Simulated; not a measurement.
# BaSnF6 (R-3): F_i (4-fold void), q = +1

Aim: the structure, spin and electronic states of F_i (4-fold void) in BaSnF6 (R-3) with charge +1. The model is a cell of 64 host atoms with 1 F put in.

Method: plane-wave PAW DFT, PBEsol; relaxation and single points of a defect supercell at fixed charge in a uniform background.

### 1. The starting structure

The cell holds 65 atoms: 8 Ba, 8 Sn and 49 F. Cell: a = 9.874 Å, b = 9.874 Å, c = 9.874 Å, α = 97.5°, β = 97.5°, γ = 97.5°. It derives from BaSnF6 (space group R-3). Nearest the centre at fractional (0.116, 0.167, 0.471): F65 at 0.00 Å, F16 at 1.90 Å, F3 at 1.94 Å, Ba9 at 1.96 Å, F12 at 1.99 Å, F37 at 2.23 Å, F6 at 2.28 Å, Sn2 at 2.84 Å. The cell carries charge +1.

Coordinates:

```xyz
65
Lattice="7.4210 4.2845 4.9054 -7.4210 4.2845 4.9054 0.0000 -8.5691 4.9054" Properties=species:S:1:pos:R:3 pbc="T T T"
Ba    0.0000    0.0000    0.0000
Sn    0.0000    0.0000    3.6791
F     0.3280   -1.5173    2.4463
F     1.1500    1.0427    2.4463
F     1.4780   -0.4746    4.9118
F    -1.1500   -1.0427    4.9118
F    -0.3280    1.5173    4.9118
F    -1.4780    0.4746    2.4463
Ba    0.0000   -4.2845    2.4527
Sn    0.0000   -4.2845    6.1318
F     0.3280   -5.8018    4.8990
F     1.1500   -3.2418    4.8990
F     1.4780   -4.7591    7.3646
F    -1.1500   -5.3272    7.3646
F    -0.3280   -2.7673    7.3646
F    -1.4780   -3.8100    4.8990
Ba   -3.7105    2.1423    2.4527
Sn   -3.7105    2.1423    6.1318
F    -3.3825    0.6250    4.8990
F    -2.5605    3.1850    4.8990
F    -2.2325    1.6677    7.3646
F    -4.8605    1.0996    7.3646
F    -4.0385    3.6596    7.3646
F    -5.1885    2.6168    4.8990
Ba   -3.7105   -2.1423    4.9054
Sn   -3.7105   -2.1423    8.5845
F    -3.3825   -3.6596    7.3518
F    -2.5605   -1.0996    7.3518
F    -2.2325   -2.6168    9.8173
F    -4.8605   -3.1850    9.8173
F    -4.0385   -0.6250    9.8173
F    -5.1885   -1.6677    7.3518
Ba    3.7105    2.1423    2.4527
Sn    3.7105    2.1423    6.1318
F     4.0385    0.6250    4.8990
F     4.8605    3.1850    4.8990
F     5.1885    1.6677    7.3646
F     2.5605    1.0996    7.3646
F     3.3825    3.6596    7.3646
F     2.2325    2.6168    4.8990
Ba    3.7105   -2.1423    4.9054
Sn    3.7105   -2.1423    8.5845
F     4.0385   -3.6596    7.3518
F     4.8605   -1.0996    7.3518
F     5.1885   -2.6168    9.8173
F     2.5605   -3.1850    9.8173
F     3.3825   -0.6250    9.8173
F     2.2325   -1.6677    7.3518
Ba    0.0000    4.2845    4.9054
Sn    0.0000    4.2845    8.5845
F     0.3280    2.7673    7.3518
F     1.1500    5.3272    7.3518
F     1.4780    3.8100    9.8173
F    -1.1500    3.2418    9.8173
F    -0.3280    5.8018    9.8173
F    -1.4780    4.7591    7.3518
Ba    0.0000    0.0000    7.3582
Sn    0.0000    0.0000   11.0372
F     0.3280   -1.5173    9.8045
F     1.1500    1.0427    9.8045
F     1.4780   -0.4746   12.2700
F    -1.1500   -1.0427   12.2700
F    -0.3280    1.5173   12.2700
F    -1.4780    0.4746    9.8045
F    -0.3833   -2.8184    3.6973
```

The host's dielectric constants go in as inputs: (2.44, 2.44, 2.55) for the electrons alone, (10.54, 10.54, 10.08) with the ions, from a response run on this crystal (DFPT, PBEsol) at that run's own cell.

The cell's shortest repeat is 9.9 Å.

### 2. Relaxing the atoms, PBEsol

Each atom starts 0.05 Å or so off its site in a random direction. Forces are taken at one point at (¼, ¼, ¼). The cell holds 1 electron fewer than the neutral one, with a uniform background that keeps it neutral on the whole.

A first try with fixed occupations did not converge (100 cycles in all, 93 s). This run has a Fermi–Dirac width of 0.01 eV.

Contents of qp1.relax_smeared/input.yaml:

```yaml
crystal:
  lattice:
    - [3.71051528, 2.14226698, 2.45272063]
    - [-3.71051528, 2.14226698, 2.45272063]
    - [0.0, -4.28453401, 2.45272058]
  atoms:
    - { symbol: Ba, position: [0.0, 0.0, 0.0] }
    - { symbol: Sn, position: [0.5, 0.5, 0.5] }
    - { symbol: F, position: [0.25862019, 0.17021854, 0.56854978] }
    - { symbol: F, position: [0.56854978, 0.25862019, 0.17021854] }
    - { symbol: F, position: [0.82978146, 0.43145022, 0.74137981] }
    - { symbol: F, position: [0.43145022, 0.74137981, 0.82978146] }
    - { symbol: F, position: [0.74137981, 0.82978146, 0.43145022] }
    - { symbol: F, position: [0.17021854, 0.56854978, 0.25862019] }
  supercell: [2, 2, 2]
  defects:
    - { interstitial: { symbol: F, position: [0.11578, 0.167432, 0.470505] } }
total_charge: 1
basis:
  ecutwfc: 420
  xc_grid: 2
hamiltonian:
  xc: pbesol
kpoints:
  mp_grid: { grid: [1, 1, 1], shift: [0.25, 0.25, 0.25] }
scf:
  occupations: { method: fermi_dirac, width: 0.01 }
  max_iter: 100
output:
  forces: true
  charged_corrections:
    epsilon: [2.44, 2.44, 2.55]
    static_epsilon: [10.54, 10.54, 10.08]
relax:
  f_tol: 0.02
  max_steps: 80
  random_displacement: { amplitude: 0.05, seed: 4571 }
checkpoint:
  write: "../qp1.relax_smeared.run"
  compress: false
  write_wavefunctions: true
  write_every: 100000
```

Run with:

```bash
$ dft run input.yaml --threads 4 --pin off --max-ram 7536MiB --backend cpu --events-out ev --progress --plain --runs-dir out
```

Numbers of over 12 decimals in the logs are rounded to 6 here.

The log of the run:

```text
[... repeated set-up lines and file paths are left out, and long positions are rounded to six places ...]
Engine: dft, aarch64-unknown-linux-gnu
Pseudopotentials: kind: paw
Pseudopotential: Ba, paw, valence charge 10, recommended cutoff 420 eV (normal), Ba.paw
Pseudopotential: Sn, paw, valence charge 14, recommended cutoff 420 eV (normal), Sn.paw
Pseudopotential: F, paw, valence charge 7, recommended cutoff 420 eV (normal), F.paw
Functional definition: PBEsol
  exchange = pbesol_x
  correlation = pbesol_c
Crystal: 65 atoms, lattice volume = 935.830 Å³
Basis set: ecut = 420 eV, 18341 PW (Γ), exchange–correlation on 144×144×144 points (8 copies of the dense FFT grid, shifted against one another)
Bands: 332, of which v1, the nominal top of the filled ones, is band 267 counted from 1 (266 counted from 0)
Symmetry: 1 space group operations
k-points: 1
Non-local potential: Ba, projectors of the file, l = 0: 3, l = 1: 2, l = 2: 2, l = 3: 2
Non-local potential: Sn, projectors of the file, l = 0: 2, l = 1: 2, l = 2: 2, l = 3: 2
Non-local potential: F, projectors of the file, l = 0: 2, l = 1: 2, l = 2: 1
PAW form: soft (Blöchl's): semilocal exchange-correlation on the pseudo side does not see the compensation charge
PAW frozen core: Ba, regenerated for the run's functional, and the local potential with it (the file was generated under x = pbe(κ = 0.804, μ = 0.219515), c = pbe(β = 0.066725))
PAW frozen core: Sn, regenerated for the run's functional, and the local potential with it (the file was generated under x = pbe(κ = 0.804, μ = 0.219515), c = pbe(β = 0.066725))
PAW frozen core: F, regenerated for the run's functional, and the local potential with it (the file was generated under x = pbe(κ = 0.804, μ = 0.219515), c = pbe(β = 0.066725))
PAW one-centre angular grid: Ba, 194 points (default); XC on 64 Gauss nodes
PAW one-centre angular grid: Sn, 590 points (default); XC on 64 Gauss nodes
PAW one-centre angular grid: F, 110 points (default); XC on 64 Gauss nodes
Initial density: superposition of atomic densities (neutral atoms scaled as one to the charged cell's electrons: chi_scale 0, normalization atom), corrected by the library's trained network
Initial wavefunctions: pseudopotential atomic-orbital guess
Functional: x = pbesol(κ = 0.804, μ = 0.123457), c = pbesol(β = 0.046)
SCF iter   1: F=—  HF=-133783.321715 eV  |F-HF|=—  |Δ(HF+E_count)|=         —  Δρ=3.45e-2  dr2=1.12e1  ethr=1.77e-3  ⟨swp⟩=6.0  Hψ=1419  notcnv=0  defer=56
preconditioner: auto → Resta (q_TF=auto, 2.485 Å⁻¹)  ε∞=3.4  [insulator: Δε(μ)=0.657 eV  Ē_g=18.296 eV  σ=0.010 eV  W_gap=1.00  n_scr=230 (ndim 8)  ℏωp=28.0 eV  f_vac=0.069  D(μ)=0.00/eV (n_scr^D=0)  ε∞_Penn≈3.4]
SCF iter   2: F=—  HF=-133782.792815 eV  |F-HF|=—  |Δ(HF+E_count)|=   5.29e-1  Δρ=5.38e-2  dr2=2.71e1  ethr=1.77e-3  ⟨swp⟩=3.0  Hψ=661  notcnv=0  defer=56  recentre
SCF iter   3: F=—  HF=-133781.500787 eV  |F-HF|=—  |Δ(HF+E_count)|=    1.29e0  Δρ=2.24e-2  dr2=4.48e0  ethr=1.77e-3  ⟨swp⟩=2.0  Hψ=651  notcnv=0  defer=56
SCF iter   4: F=—  HF=-133781.847367 eV  |F-HF|=—  |Δ(HF+E_count)|=   3.47e-1  Δρ=5.14e-2  dr2=3.07e1  ethr=8.39e-4  ⟨swp⟩=3.0  Hψ=666  notcnv=0  defer=56  recentre
SCF iter   5: F=—  HF=-133781.081879 eV  |F-HF|=—  |Δ(HF+E_count)|=   7.65e-1  Δρ=2.33e-2  dr2=3.82e0  ethr=8.39e-4  ⟨swp⟩=3.0  Hψ=398  notcnv=0  defer=56
SCF iter   6: F=—  HF=-133781.029334 eV  |F-HF|=—  |Δ(HF+E_count)|=   5.25e-2  Δρ=4.05e-2  dr2=1.14e1  ethr=7.15e-4  ⟨swp⟩=2.0  Hψ=392  notcnv=0  defer=56  recentre
SCF iter   7: F=—  HF=-133780.886029 eV  |F-HF|=—  |Δ(HF+E_count)|=   1.43e-1  Δρ=1.75e-2  dr2=2.67e0  ethr=7.15e-4  ⟨swp⟩=2.0  Hψ=284  notcnv=0  defer=56
SCF iter   8: F=—  HF=-133780.730411 eV  |F-HF|=—  |Δ(HF+E_count)|=   1.56e-1  Δρ=2.38e-2  dr2=3.90e0  ethr=5.01e-4  ⟨swp⟩=2.0  Hψ=383  notcnv=0  defer=56
SCF iter   9: F=—  HF=-133780.701605 eV  |F-HF|=—  |Δ(HF+E_count)|=   2.88e-2  Δρ=1.67e-2  dr2=1.83e0  ethr=5.01e-4  ⟨swp⟩=1.0  Hψ=276  notcnv=0  defer=56
SCF iter  10: F=—  HF=-133780.710664 eV  |F-HF|=—  |Δ(HF+E_count)|=   9.06e-3  Δρ=1.32e-2  dr2=1.61e0  ethr=3.43e-4  ⟨swp⟩=2.0  Hψ=284  notcnv=0  defer=56
SCF iter  11: F=—  HF=-133780.877571 eV  |F-HF|=—  |Δ(HF+E_count)|=   1.67e-1  Δρ=4.86e-2  dr2=2.76e1  ethr=3.01e-4  ⟨swp⟩=1.0  Hψ=382  notcnv=0  defer=56  recentre
SCF iter  12: F=—  HF=-133780.680323 eV  |F-HF|=—  |Δ(HF+E_count)|=   1.97e-1  Δρ=3.27e-2  dr2=1.30e1  ethr=3.01e-4  ⟨swp⟩=1.0  Hψ=276  notcnv=0  defer=56
SCF iter  13: F=—  HF=-133780.653923 eV  |F-HF|=—  |Δ(HF+E_count)|=   2.64e-2  Δρ=1.61e-2  dr2=2.00e0  ethr=3.01e-4  ⟨swp⟩=1.0  Hψ=276  notcnv=0  defer=56
SCF iter  14: F=—  HF=-133780.617050 eV  |F-HF|=—  |Δ(HF+E_count)|=   3.69e-2  Δρ=7.07e-3  dr2=3.85e-1  ethr=3.01e-4  ⟨swp⟩=2.0  Hψ=277  notcnv=0  defer=56
SCF iter  15: F=—  HF=-133780.628463 eV  |F-HF|=—  |Δ(HF+E_count)|=   1.14e-2  Δρ=1.14e-2  dr2=1.15e0  ethr=7.22e-5  ⟨swp⟩=2.0  Hψ=383  notcnv=0  defer=56  recentre
SCF iter  16: F=—  HF=-133780.620150 eV  |F-HF|=—  |Δ(HF+E_count)|=   8.31e-3  Δρ=5.72e-3  dr2=1.50e-1  ethr=7.22e-5  ⟨swp⟩=2.0  Hψ=277  notcnv=0  defer=56
SCF iter  17: F=—  HF=-133780.616843 eV  |F-HF|=—  |Δ(HF+E_count)|=   3.31e-3  Δρ=5.49e-3  dr2=2.32e-1  ethr=2.81e-5  ⟨swp⟩=1.0  Hψ=276  notcnv=0  defer=56
SCF iter  18: F=—  HF=-133780.614914 eV  |F-HF|=—  |Δ(HF+E_count)|=   1.93e-3  Δρ=3.68e-3  dr2=1.07e-1  ethr=2.81e-5  ⟨swp⟩=1.0  Hψ=276  notcnv=0  defer=56
SCF iter  19: F=—  HF=-133780.613973 eV  |F-HF|=—  |Δ(HF+E_count)|=   9.41e-4  Δρ=4.98e-3  dr2=1.56e-1  ethr=2.00e-5  ⟨swp⟩=1.0  Hψ=276  notcnv=0  defer=56
SCF iter  20: F=—  HF=-133780.611519 eV  |F-HF|=—  |Δ(HF+E_count)|=   2.45e-3  Δρ=2.27e-3  dr2=6.13e-2  ethr=2.00e-5  ⟨swp⟩=1.0  Hψ=276  notcnv=0  defer=56
SCF iter  21: F=—  HF=-133780.607201 eV  |F-HF|=—  |Δ(HF+E_count)|=   4.32e-3  Δρ=2.03e-3  dr2=4.16e-2  ethr=1.15e-5  ⟨swp⟩=2.0  Hψ=284  notcnv=0  defer=56
SCF iter  22: F=—  HF=-133780.606571 eV  |F-HF|=—  |Δ(HF+E_count)|=   6.30e-4  Δρ=2.01e-3  dr2=3.02e-2  ethr=7.78e-6  ⟨swp⟩=2.0  Hψ=281  notcnv=0  defer=56
SCF iter  23: F=—  HF=-133780.606224 eV  |F-HF|=—  |Δ(HF+E_count)|=   3.47e-4  Δρ=1.29e-3  dr2=1.52e-2  ethr=5.66e-6  ⟨swp⟩=1.0  Hψ=276  notcnv=0  defer=56
SCF iter  24: F=—  HF=-133780.606109 eV  |F-HF|=—  |Δ(HF+E_count)|=   1.15e-4  Δρ=9.79e-4  dr2=8.37e-3  ethr=2.84e-6  ⟨swp⟩=1.0  Hψ=276  notcnv=0  defer=56
SCF iter  25: F=—  HF=-133780.606665 eV  |F-HF|=—  |Δ(HF+E_count)|=   5.55e-4  Δρ=1.14e-3  dr2=1.11e-2  ethr=1.57e-6  ⟨swp⟩=1.0  Hψ=276  notcnv=0  defer=56
[...]
SCF 1 converged in 40 iterations: F = -133780.605873 eV  dr2 = 8.95e-6
  greatest PAW one-centre occupation: 0.998 electrons in one spin orbital (limit 2), on the Sn atom at site 57 (counted from 0), in its partial waves of l = 2
relax step   1: F+E_penalty+E_count = -133780.60587308 eV  Δ(F+E_penalty+E_count) = +0.000e0 eV  max|allowed force component| = 5.209e0 eV/Å  Δτ_max = 0.0000 Å  (40 SCF iters, dr2 threshold 1.00e-5 eV, accepted)
[... the SCF cycles and remarks between the steps are left out from here to the last step ...]
relax step   2: F+E_penalty+E_count = -133782.57933128 eV  Δ(F+E_penalty+E_count) = -1.973e0 eV  max|allowed force component| = 1.629e0 eV/Å  Δτ_max = 0.1946 Å  (40 SCF iters, dr2 threshold 1.00e-4 eV, accepted)
relax step   3: F+E_penalty+E_count = -133783.36844445 eV  Δ(F+E_penalty+E_count) = -7.891e-1 eV  max|allowed force component| = 9.817e-1 eV/Å  Δτ_max = 0.2000 Å  (27 SCF iters, dr2 threshold 1.00e-4 eV, accepted)
relax step   4: F+E_penalty+E_count = -133783.79877145 eV  Δ(F+E_penalty+E_count) = -4.303e-1 eV  max|allowed force component| = 5.476e-1 eV/Å  Δτ_max = 0.1949 Å  (8 SCF iters, dr2 threshold 9.43e-5 eV, accepted)
relax step   5: F+E_penalty+E_count = -133783.88195852 eV  Δ(F+E_penalty+E_count) = -8.319e-2 eV  max|allowed force component| = 3.567e-1 eV/Å  Δτ_max = 0.0614 Å  (7 SCF iters, dr2 threshold 9.33e-5 eV, accepted)
relax step   6: F+E_penalty+E_count = -133783.89913406 eV  Δ(F+E_penalty+E_count) = -1.718e-2 eV  max|allowed force component| = 4.093e-1 eV/Å  Δτ_max = 0.2000 Å  (8 SCF iters, dr2 threshold 3.96e-5 eV, accepted)
relax step   7: F+E_penalty+E_count = -133783.93874845 eV  Δ(F+E_penalty+E_count) = -3.961e-2 eV  max|allowed force component| = 1.472e-1 eV/Å  Δτ_max = 0.0931 Å  (7 SCF iters, dr2 threshold 7.11e-5 eV, accepted)
relax step   8: F+E_penalty+E_count = -133783.92249022 eV  Δ(F+E_penalty+E_count) = +1.626e-2 eV  max|allowed force component| = 2.460e-1 eV/Å  Δτ_max = 0.2000 Å  (9 SCF iters, dr2 threshold 2.81e-6 eV, rejected (line search))
relax step   9: F+E_penalty+E_count = -133783.94857856 eV  Δ(F+E_penalty+E_count) = -9.830e-3 eV  max|allowed force component| = 6.725e-2 eV/Å  Δτ_max = 0.0819 Å  (10 SCF iters, accepted)
relax step  10: F+E_penalty+E_count = -133783.95011999 eV  Δ(F+E_penalty+E_count) = -1.541e-3 eV  max|allowed force component| = 5.200e-2 eV/Å  Δτ_max = 0.0195 Å  (8 SCF iters, dr2 threshold 5.86e-7 eV, accepted)
relax step  11: F+E_penalty+E_count = -133783.94647885 eV  Δ(F+E_penalty+E_count) = +3.641e-3 eV  max|allowed force component| = 1.700e-1 eV/Å  Δτ_max = 0.0767 Å  (9 SCF iters, dr2 threshold 5.64e-7 eV, rejected (line search))
relax step  12: F+E_penalty+E_count = -133783.95065591 eV  Δ(F+E_penalty+E_count) = -5.359e-4 eV  max|allowed force component| = 4.229e-2 eV/Å  Δτ_max = 0.0283 Å  (9 SCF iters, accepted)
relax step  13: F+E_penalty+E_count = -133783.95111352 eV  Δ(F+E_penalty+E_count) = -4.576e-4 eV  max|allowed force component| = 1.761e-2 eV/Å  Δτ_max = 0.0073 Å  (7 SCF iters, dr2 threshold 1.07e-6 eV, accepted)
iter 1 solved again at ethr=4.91e-11 eV; its pass at ethr=3.10e-3 eV (dr2=2.62e-7 eV) is discarded
SCF iter   1: F=—  HF=-133783.950979 eV  |F-HF|=—  |Δ(HF+E_count)|=         —  Δρ=5.28e-6  dr2=2.62e-7  ethr=4.91e-11  ⟨swp⟩=1.0  Hψ=922  notcnv=0  defer=56
SCF iter   2: F=—  HF=-133783.951114 eV  |F-HF|=—  |Δ(HF+E_count)|=   1.35e-4  Δρ=3.03e-6  dr2=1.06e-7  ethr=4.91e-11  ⟨swp⟩=2.0  Hψ=543  notcnv=0  defer=56
SCF iter   3: F=-133783.951114 eV  HF=-133783.951114 eV  |F-HF|=3.99e-9  |Δ(HF+E_count)|=   3.40e-8  Δρ=2.32e-6  dr2=4.92e-8  ethr=1.87e-11  ⟨swp⟩=4.0  Hψ=905  notcnv=0
SCF 14 converged in 3 iterations: F = -133783.951114 eV  dr2 = 4.92e-8
relax step  14: F+E_penalty+E_count = -133783.95111359 eV  Δ(F+E_penalty+E_count) = -7.066e-8 eV  max|allowed force component| = 1.755e-2 eV/Å  Δτ_max = 0.0000 Å  (3 SCF iters, accepted)
NSCF: frozen V_eff on 1 k-points
the band table was solved once a step of the walk had ended and its energy, with any forces and stress, was formed, with the checks that follow a solve (1343 applications of the Hamiltonian). They found nothing against the state; [...]
SCF converged after 3 iterations
Free energy (F): -133783.951114 eV
Harris-Foulkes:  -133783.951114 eV  (|F-HF|=3.99e-9)
Internal energy: -133783.951114 eV  (E = F + TS)
E sigma→0 (E₀):  -133783.951114 eV
Fermi energy:    4.005521 eV
--- Per-component energies (eV) ---
  E_band       = -2821.017863
  E_kinetic    = 12947.967353
  E_local      = -40649.934512  (includes V_loc(G=0)·N_el)
  E_nonlocal   = 3861.081815
  E_hartree    = 17160.337474
  E_xc         = -8183.165336
  E_vxc        = -6786.646415  (∫ρ·V_xc dr)
  E_paw        = -83232.881536  (= ΣΔE_a)
  E_vpaw       = -6514.260953  (= ΣTr[D̂ρ^β])
  E_aug_tail   = 0.099160  (compensation charges beyond the density's cutoff)
  E_ewald      = -35693.025404
  E_core_change = 5.569872  (= ΣΔE_core)
  E_smearing   = -0.000000  (= −TS)
  E_closure    = 0.000000  (closes the sum)
  E_deformation_potential = 14.491096  (in the stress; not in F)
  Σ components = -133783.951114   (vs F -133783.951114, Δ=0.00e0)
--- Forces (eV/Å), atoms counted from 1 ---
  atom   1  Ba    -0.00208067     0.00192316     0.00269688
  atom   2  Sn     0.00167992    -0.01683684    -0.01394325
  atom   3  F      0.00388850     0.00492881    -0.00556161
  [... 2 atoms left out ...]
  atom   6  F     -0.00386288     0.00223902    -0.00026034
  [... 2 atoms left out ...]
  atom   9  Ba    -0.00747122     0.01576765     0.01420256
  atom  10  Sn    -0.00634125    -0.00143014    -0.00620626
  [... 1 atom left out ...]
  atom  12  F      0.00113748    -0.00341585    -0.00022353
  [... 3 atoms left out ...]
  atom  16  F     -0.00365386    -0.00417429     0.00741067
  [... 5 atoms left out ...]
  atom  22  F      0.00097315     0.00148718     0.00092345
  [... 14 atoms left out ...]
  atom  37  F      0.00225124    -0.00136695    -0.00298182
  [... 27 atoms left out ...]
  atom  65  F      0.00074242    -0.00371783    -0.00499452
  max |Σ_I F_I| component: 7.34e-5 eV/Å
--- Charged-cell corrections in eV (Makov–Payne, q = +1.000 e, ε = [10.540, 10.540, 10.080]) ---
  F (periodic)     = -133783.951114  (uncorrected; the corrections below are reported, never added to it)
  E_corr1          = +0.201651  (monopole, q²α_M/2ε̄L, of the cell on which ε is isotropic)
  F Makov-Payne    = -133783.749463  (F + E_corr1; no measured alignment; for a localised charge, not one spread in a band: unchecked)
  no potential alignment in this run, which stands beside a crystal: run the host's input off dft write-host-input, and read the two finished runs by dft place-levels (neither reads a slab, a wire or a sheet, whose cell leaves a vacuum)
--- Band table (eV) ---
  k-point 0: bands = ["-20.3808", "-19.5058", "-19.4850", "-19.4364", [... 324 left out ...] "15.0159", "15.0642", "15.2175", "15.3253"]
--- Relaxed structure (14 steps of the walk, 12 accepted, 0 SCFs on fresh bases) ---
  F+E_penalty+E_count = -133783.95111359 eV   max|allowed force component| = 1.755e-2 eV/Å
  atoms:
    - { symbol: Ba, position: [-0.008470, -0.001286, -0.001329] }
    - { symbol: Sn, position: [0.262017, 0.271092, 0.238946] }
    - { symbol: F, position: [0.152742, 0.101259, 0.317044] }
    [... 2 atoms left out ...]
    - { symbol: F, position: [0.234994, 0.404133, 0.396468] }
    [... 2 atoms left out ...]
    - { symbol: Ba, position: [-0.023168, -0.034851, 0.510457] }
    - { symbol: Sn, position: [0.266655, 0.239903, 0.760510] }
    [... 1 atom left out ...]
    - { symbol: F, position: [0.330683, 0.134323, 0.608058] }
    [... 3 atoms left out ...]
    - { symbol: F, position: [0.103174, 0.285539, 0.617578] }
    [... 5 atoms left out ...]
    - { symbol: F, position: [0.209042, 0.868502, 0.417840] }
    [... 14 atoms left out ...]
    - { symbol: F, position: [0.903893, 0.213860, 0.369193] }
    [... 27 atoms left out ...]
    - { symbol: F, position: [0.131309, 0.191713, 0.466291] }
```

Run time: 5.6 min. Hardware: 4 threads of Arm Neoverse V1, shared host; peak memory 2 GiB; 21 min of CPU time.

Relaxation path:

```
step  energy less that of the first step (eV)  largest force component (eV/Å)
   1                                   0.0000                          5.2095
   2                                  -1.9735                          1.6292
   3                                  -2.7626                          0.9817
   4                                  -3.1929                          0.5476
   5                                  -3.2761                          0.3567
   6                                  -3.2933                          0.4093
   7                                  -3.3329                          0.1472
   8                                  -3.3166                          0.2460
   9                                  -3.3427                          0.0673
  10                                  -3.3442                          0.0520
  11                                  -3.3406                          0.1700
  12                                  -3.3448                          0.0423
  13                                  -3.3452                          0.0176
  14                                  -3.3452                          0.0176
```

Relaxation steps 8, 11 were tried and not accepted.

The atoms that moved most (Å, from the sites as typed, ahead of the random displacement, the mean shift of all atoms taken out):

```
atom      dx      dy      dz  length
 F12   0.301   0.027   0.363   0.472
  F6  -0.112   0.387   0.167   0.436
 Ba9   0.080  -0.335  -0.235   0.417
  F7  -0.100   0.340  -0.123   0.375
  F3   0.048  -0.108   0.353   0.372
 F65  -0.071   0.210   0.173   0.281
 Sn2  -0.074   0.240   0.107   0.273
 F13   0.041  -0.196   0.147   0.249
```

The largest force component ends at 0.0176 eV/Å, within the tolerance of 0.02 eV/Å. The energy fell by 3.35 eV, counted from the randomly displaced start.

Neighbours of F65 at the end:

```
atom  distance (Å)
  F3         1.674
 F16         1.727
 F37         2.373
  F6         2.434
 F12         2.436
 Ba9         2.657
 Sn2         2.875
Sn10         2.987
```

Among the atoms that came to bonding distance: F3–F65 1.67 Å (from 1.94); F16–F65 1.73 Å (from 1.90).

(Part 1 of 2 ends here.)

[Logs are printed without paths, hosts, clocks, repeated set-up lines and the standing remarks that a program may print on its own settings, such as how far it seeks lower states.]

[Hosts, paths, dates, database ids (printed as entryN), source tags and the programs' standing remarks are cut or masked in the printed files.]

[A defect's name tells the site on which it was built; relaxed atoms can leave that site.]

[For some hosts the program warned that the k-mesh of the response run may be too coarse for force constants and the static dielectric constant; such warnings are not shown here.]
